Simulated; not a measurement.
# BP (F-43m): Sb_B, q = −1, part 2 of 2

Wanted: the geometry of Sb_B at charge −1 in BP (F-43m), and the states that it brings. We take a cell of 54 host atoms with 1 B taken out and 1 Sb put in.

Plane-wave PAW DFT, r2SCAN; relaxation and single points of a defect supercell at fixed charge in a uniform background.

So far: The starting structure; Geometry, r2SCAN.

### Step 3. Single point

Level of this step: plane-wave PAW DFT, r2SCAN; single point of a charged defect supercell on the structure relaxed with r2SCAN; PAW set soft_1.

This run also reports how far each state near the gap is spread, and the spin density at the nuclei.

qm1_M1.point/input.yaml

```yaml
crystal:
  checkpoint: "../qm1_M1.relax.run"
  host: checkpoint
total_charge: -1
basis:
  ecutwfc: 500
  xc_grid: 2
hamiltonian:
  xc: r2scan
  pseudopotentials: { kind: paw, paw: { folder: soft_1 } }
kpoints:
  mp_grid: { grid: [2, 2, 2], shift: [0.5, 0.5, 0.5] }
magnetization:
  spin_polarized: true
  initial_magnetization: 1
  spin_locking: { lock_magnetization: hard }
scf:
  occupations: { method: fixed }
  max_iter: 100
output:
  forces: true
  eigenvalues: true
  charged_corrections:
    epsilon: 9.31
    static_epsilon: 9.42
    defect_position: [0.666667, 0.333333, 0.666667]
  eigenstates: { localisation: true }
  populations: true
  efg: {}
checkpoint:
  read: "../qm1_M1.relax.run"
  write: "../qm1_M1.point.run"
  compress: false
  write_wavefunctions: false
  write_every: 100000
```

Run with:

```
$ dft run input.yaml --threads 4 --pin off --max-ram 7536MiB --backend cpu --events-out ev --progress --plain --runs-dir out
```

Numbers of over 12 decimals in the logs are rounded to 6 here.

Output:

```text
[...]
crystal.checkpoint: the structure is that of <dir>, a `relax` run, at its step 42: its result, under r2scan at a charge of -1 e; 54 atoms read, 0 with a starting moment; crystal.structure_sha256 for this input is
Sb: output.efg is read without spin–orbit coupling, which moves field gradients at and beside such atoms by some per cent and up to a factor of two; PAW files take it under magnetization.noncollinear and magnetization.spin_orbit
[...]
Crystal: 54 atoms, lattice volume = 630.129 Å³
Basis set: ecut = 500 eV, 16049 PW (Γ), exchange–correlation on 144×144×144 points (8 copies of the dense FFT grid, shifted against one another)
Bands: 169, of which v1, the nominal top of the filled ones, is band 115 counted from 1 (114 counted from 0)
Symmetry: 1 space group operations
[...]
k-points: 4 of 8 (time reversal used)
[...]
Stability of the state it starts from, as read at its close in the collinear treatment: not read, because the mixer in use, unlike msr1, does not test its closes by its own steps (another_mixer); its run was given moments
Starting moments: Σ|m| = 1 μB on 54 of 54 sites; this step starts from the density that it was given
[...]
SCF iter   1: F=—  HF=-31074.312781 eV  |F-HF|=—  |Δ(HF+E_count)|=         —  Δρ=4.13e-7 (↑4.13e-7 ↓4.13e-7)  dr2=3.38e-9  dr2_τ=1.43e-11  dr2_m=3.82e-12  M=1.000 μB ∫|m|=1.037 μB  β_m=1.20  ethr=4.69e-12  ⟨swp⟩=3.0  Hψ=3190  notcnv=0
[...]
SCF iter   2: F=-31074.312781 eV  HF=-31074.312781 eV  |F-HF|=1.11e-9  |Δ(HF+E_count)|=  8.37e-10  Δρ=3.17e-7 (↑3.17e-7 ↓3.17e-7)  dr2=1.94e-9  dr2_τ=8.22e-12  dr2_m=3.67e-13  M=1.000 μB ∫|m|=1.037 μB  ethr=1.47e-12  ⟨swp⟩=2.0  Hψ=2300  notcnv=0
SCF 1 converged in 2 iterations: F = -31074.312781 eV  dr2 = 1.94e-9
[...]
this state was not tested for a lower state beside it, because the mixer in use, unlike msr1, does not test its closes by its own steps (another_mixer; see scf.mixing.algorithm and scf.lower_state_search)
SCF converged after 2 iterations
Magnetization: 1.0000 μB (115.0000 up, 114.0000 down)
Absolute magnetization: 1.0388 μB (∫|ρ↑−ρ↓|, with the PAW one-centre terms)
[...]
Per-site moments (μB) at R_I (Å): [(0.00336402, 0.808470), (0.0051713, 0.793269), (0.00220786, 0.809161), [... 51 left out ...]
Free energy (F): -31074.312781 eV
[...]
Internal energy: -31074.312781 eV  (E = F + TS)
E sigma→0 (E₀):  -31074.312781 eV
Fermi energy:    11.503168 (↑ 11.691814, ↓ 11.061250) eV
[...]
--- Forces (eV/Å), atoms counted from 1 ---
  atom   1  B      0.00016803     0.00102915     0.00061554
  atom   2  P      0.00186099    -0.00228882     0.00037119
  [... 19 atoms left out ...]
  atom  22  P     -0.00021169     0.00251783     0.00432045
  [... 1 atom left out ...]
  atom  24  P     -0.00039403    -0.00094754     0.00189502
  [... 3 atoms left out ...]
  atom  28  P      0.00017838    -0.00001037     0.00112112
  [... 8 atoms left out ...]
  atom  37  B     -0.00042489    -0.00084431    -0.00049819
  [... 2 atoms left out ...]
  atom  40  P     -0.00149339    -0.00465361    -0.00351811
  atom  41  B      0.00005736    -0.00032462     0.00193763
  [... 1 atom left out ...]
  atom  43  B      0.00329495     0.00293984    -0.00370318
  [... 1 atom left out ...]
  atom  45  B      0.00196810     0.00136455    -0.00073593
  [... 1 atom left out ...]
  atom  47  Sb    -0.00885162    -0.00960548    -0.00381553
  [... 5 atoms left out ...]
  atom  53  B      0.00152032    -0.00166644     0.00179807
  [... 1 atom left out ...]
  max |Σ_I F_I| component: 6.83e-3 eV/Å
--- PAW observables at the nuclei: V_zz in 10²¹ V/m², potentials from the cell's mean, atoms counted from 1 ---
  [... 42 lines on atoms farther from the defect left out ...]
  atom  22  P  V_zz =    +3.768204   η = 0.1857   by run symmetry: allowed
            electrostatic potential = -1495.773900 V   contact ρ = 16085.522716 e/Å³   contact ρ_s (e/Å³): all electrons +0.646403, valence +0.625474
  [... 2 lines on atoms farther from the defect left out ...]
  atom  24  P  V_zz =    +3.473836   η = 0.2546   by run symmetry: allowed
[...]
atom  28  P  V_zz =    +3.474967   η = 0.2543   by run symmetry: allowed
[...]
atom  37  B  V_zz =    -0.282896   η = 0.6015   by run symmetry: allowed
[...]
atom  40  P  V_zz =    +1.676452   η = 0.2043   by run symmetry: allowed
[...]
atom  41  B  V_zz =    -0.208314   η = 0.9341   by run symmetry: allowed
[...]
atom  43  B  V_zz =    +0.272324   η = 0.9159   by run symmetry: allowed
[...]
atom  45  B  V_zz =    -0.208631   η = 0.9365   by run symmetry: allowed
[...]
atom  47  Sb V_zz =   -10.770705   η = 0.0814   by run symmetry: allowed
[...]
atom  53  B  V_zz =    +0.271607   η = 0.9208   by run symmetry: allowed
[...]
--- Charged-cell corrections in eV (Makov–Payne, q = -1.000 e, ε = 9.310 of the electrons, 9.420 with the ions) ---
[...]
E_corr1          = +0.260537  (monopole, q²α_M/2εL)
  F Makov-Payne    = n/a  (the rows are of the electrons' constant alone; dft place-levels tells what screens the charge)
[...]
--- Band table (eV; the first three rows and the last of 8) ---
[...]
[... further k-points left out ...]
--- Löwdin populations: 54 sites ---
  site symbol       q [e]    m [muB]
     0      B      3.6623     0.0103
     1      P      4.2735     0.0104
  [... 19 atoms left out ...]
    21      P      4.4681     0.0407
  [... 1 atom left out ...]
    23      P      4.4606     0.0074
  [... 3 atoms left out ...]
    27      P      4.4607     0.0073
  [... 8 atoms left out ...]
    36      B      3.6783     0.0047
  [... 2 atoms left out ...]
    39      P      4.4875     0.1226
    40      B      3.6819     0.0159
  [... 1 atom left out ...]
    42      B      3.6849     0.0100
  [... 1 atom left out ...]
    44      B      3.6819     0.0159
  [... 1 atom left out ...]
    46     Sb     14.4226     0.0991
  [... 5 atoms left out ...]
    52      B      3.6848     0.0100
  [... 1 atom left out ...]
  spilling = 0.009851 (of n_electrons = 229.000000)
```

Run time: 32 s. Hardware: 4 threads of Intel Xeon Platinum 8488C (Sapphire Rapids), shared host; peak memory 3.1 GiB; 2 min of CPU time.

From eigenstates.tsv, first k-point; energies on the run's zero. The participation number counts the atoms that a state is spread over, of 54; bands count from 0.

```csv
spin,band,energy (eV),occupation,participation,largest share on,share
down,108,8.587,1.00,45.1,Sb47,0.05
down,109,8.695,1.00,44.0,Sb47,0.05
down,110,8.737,1.00,47.6,Sb47,0.05
down,111,9.483,1.00,48.7,Sb47,0.04
down,112,9.600,1.00,38.7,Sb47,0.06
down,113,10.837,1.00,22.9,P40,0.13
down,114,11.315,0.00,43.0,Sb47,0.07
down,115,11.348,0.00,43.8,Sb47,0.06
down,116,11.634,0.00,48.3,P40,0.04
down,117,11.687,0.00,48.6,P24,0.04
down,118,11.719,0.00,47.4,Sb47,0.05
up,109,8.656,1.00,41.8,Sb47,0.05
up,110,8.705,1.00,49.2,Sb47,0.04
up,111,9.464,1.00,49.0,Sb47,0.04
up,112,9.553,1.00,41.3,Sb47,0.05
up,113,10.658,1.00,17.8,P40,0.16
up,114,11.222,1.00,41.1,Sb47,0.07
up,115,11.316,0.00,42.9,Sb47,0.07
up,116,11.581,0.00,49.7,P40,0.04
up,117,11.658,0.00,48.6,P24,0.04
up,118,11.681,0.00,46.6,Sb47,0.06
up,119,11.821,0.00,47.1,P22,0.04
```

Valence electrons by atom (Löwdin), nearest atoms first, with the excess over far atoms of the same element, which can also hold differences between inequivalent host sites (the log counts sites from 0):

```csv
atom,distance from the centre (Å),electrons,excess
Sb47,0.16,14.423,-
P22,2.29,4.468,0.172
P24,2.31,4.461,0.164
P28,2.31,4.461,0.164
P40,2.58,4.487,0.191
B43,3.25,3.685,0.028
B37,3.25,3.678,0.021
B41,3.25,3.682,0.025
```

The largest moments in the atoms' spheres: P40 0.04, Sb47 0.03, P22 0.02, B29 0.02, B5 0.01, B9 0.01 μB.

Contact couplings A = (2/3) μ0 ge μB gN μN ρs / (2S h), for each element's most abundant magnetic isotope:

```csv
atom,isotope,distance from the centre (Å),contact spin density (e/Å³),A (MHz)
Sb47,121Sb,0.16,5.48,873.8
P22,31P,2.29,0.646,173.5
P4,31P,4.94,0.549,147.4
P40,31P,2.58,0.487,130.8
P32,31P,4.94,0.376,100.9
P6,31P,3.78,0.339,91.0
P10,31P,3.78,0.338,90.8
P20,31P,4.94,0.326,87.4
P34,31P,4.94,0.325,87.2
P42,31P,3.74,0.268,72.0
```

From the caveats of place-levels on the r2SCAN run of this state at a 2×2×2 shifted mesh, each cut to its opening words:

- charge −1 (1 μB): it parts from the run at its places by a charge that spreads by about 3 Å along one vector (1.4 Å or more is wide), by its potential at epsilon 9.31, taken for [...]
- charge −1 (1 μB): a band-filling correction moves a carrier to the host's band edge, which changes its energy by -0.578 eV
- charge −1 (1 μB): filled levels lie above empty ones at the fixed electron count
- charge −1 (1 μB): flagged: stability check not made

### Step 4. Results

```yaml
charge: −1
total_moment: 1.00 μB, locked in the input
energy_gained_in_the_first_finished_relaxation_of_this_state_as_set_up: 9.97 eV, from the randomly displaced start
largest_displacement_from_the_ideal_sites: 0.62 Å
neighbours_of_sb47: P 2.36, P 2.36, P 2.37, P 2.42, B 3.13, B 3.15, B 3.15 Å
move_of_sb47_off_its_site: 0.17 Å
states_at_the_filling_edge: highest filled above lowest empty
```

In words: At charge −1 the cell relaxes by 9.97 eV from its start (a figure that depends in part on that start) in its first finished relaxation; after the last one (r2SCAN) atoms stand up to 0.62 Å from the ideal sites. place-levels (r2SCAN) holds charge −1 at 1 μB, and puts (0/−1) at 1.53 eV (with band filling) above the valence top, with a gap of 1.41 eV. The energy fell by 9.968 eV from the randomly displaced start; against the sites as typed, P40 ends farthest off, by 0.62 Å, once the mean shift is taken out. Against a neutral run at the same places, place-levels reads the difference in charge as wide (3.03 Å where it is widest against the cell, wide from 1.36 Å); the carrier so read can be that of either run. Under r2SCAN at a 2×2×2 shifted mesh, the highest filled level lies above the lowest empty one, over k-points or spin channels, which fixed occupations don't describe. Under r2SCAN at a 2×2×2 shifted mesh, the place-levels run that reads this state adds a band-filling term of -0.58 eV, which it does where it finds carriers beyond a band edge of the host. Under r2SCAN the spin or a carrier reads as spread out; as far as it is, those hyperfine couplings shrink as the cell grows and aren't those of a centre alone. Limits: r2SCAN makes the gap too small and tends to spread out bound carriers; spin–orbit coupling, which can matter with heavy atoms, is left out.

[Logs are printed without paths, hosts, clocks, repeated set-up lines and the standing remarks that a program may print on its own settings, such as how far it seeks lower states.]

[Hosts, paths, dates, database ids (printed as entryN), source tags and the programs' standing remarks are cut or masked in the printed files.]

[A defect's name tells the site on which it was built; relaxed atoms can leave that site.]

[For some hosts the program warned that the k-mesh of the response run may be too coarse for force constants and the static dielectric constant; such warnings are not shown here.]
